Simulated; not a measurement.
System: Mg2Ge (Fm-3m).

The database entry behind the starting cell differs from later determinations by our own check (0.1 to 0.3 % short, probably kX units), so it need not match the best structure at ambient conditions.

```cif
data_structure
_symmetry_space_group_name_H-M 'P 1'
_symmetry_Int_Tables_number 1
_cell_length_a 4.5099
_cell_length_b 4.5099
_cell_length_c 4.5099
_cell_angle_alpha 60.000
_cell_angle_beta 60.000
_cell_angle_gamma 60.000
_cell_volume 64.86
loop_
_atom_site_label
_atom_site_type_symbol
_atom_site_fract_x
_atom_site_fract_y
_atom_site_fract_z
_atom_site_occupancy
Mg1 Mg 0.25000 0.25000 0.25000 1
Mg2 Mg 0.75000 0.75000 0.75000 1
Ge3 Ge 0.00000 0.00000 0.00000 1
```

The cell and positions come from the Crystallography Open Database and are kept as given unless a step says otherwise.

Gaps computed with an electronic-structure code without a self-energy: LDA 0.13 eV, PBEsol 0.08 eV, PBE 0.14 eV, PBE+SOC 0.08 eV and PBE0 1.15 eV.

Question: What gap should G0W0 on PBE give (4×4×4 mesh, 416 empty bands, screening to 200 eV, PAW set soft_1 files)?

About 0.52 eV: on its mesh the run moves the gap from 0.11 eV by +0.41 eV. Among the scalar-relativistic levels given, PBE is nearest (−0.38 eV). Spin-orbit coupling is not in that value; its −0.06 eV at the PBE level would bring it to about 0.46 eV. Bands and cutoff are finite, so the gap is not at the basis limit. The miss can reach some tenths of an eV and take either sign; the mesh is an error of its own. The 4×4×4 mesh is coarse for this cell (its supercell is 18 Å along the shortest edge). The RPA ε∞ on it, from the PBE start, is 37.81; such meshes misread the long-range screening, most where the gap is narrow. The RPA ε∞ on this mesh reaches over 25; with a narrow direct gap a coarse mesh can overstate it, and the correction is then too small. The many-body steps are scalar-relativistic: spin-orbit coupling is not in them.

Wall times in the study that this comes from, which may hold more runs than are used here (Mg2Ge, 3 atoms, cutoff 420 eV), all on 1 × NVIDIA GB200 (shared by up to 2 runs) with 24 threads of Arm Neoverse V2, shared host:

| run | level | k-mesh | empty bands | screening cutoff | frequencies | wall time |
| --- | --- | --- | --- | --- | --- | --- |
| SCF and bands | PBE | 6×6×6 | – | – | – | 1.3 s |
| G0W0 | PBE | 4×4×4 | 416 | 200 eV | contour deformation | 3.9 s |
| SCF and bands | PBE, spin-orbit | 6×6×6 | – | – | – | 2.3 s |
| SCF and bands | PBE0 | 4×4×4 | – | – | – | 3.5 s |
| SCF and bands | LDA | 6×6×6 | – | – | – | 1.4 s |
| SCF and bands | PBEsol | 6×6×6 | – | – | – | 1.4 s |

[Paths, hosts, dates, memory and timing lines, banners, echoed tables and standing remarks are left out of the program output.]

[Logs are printed without paths, hosts, clocks, repeated set-up lines and the standing remarks that a program may print on its own settings, such as how far it seeks lower states.]

[Runs of the session that timed out or met a known fault of the program may be left out.]

[Cells called generated may have been cut or substituted from an entry of the Crystallography Open Database or the Materials Project.]

[Hosts, paths, dates, database ids (printed as entryN), source tags and the programs' standing remarks are cut or masked in the printed files.]
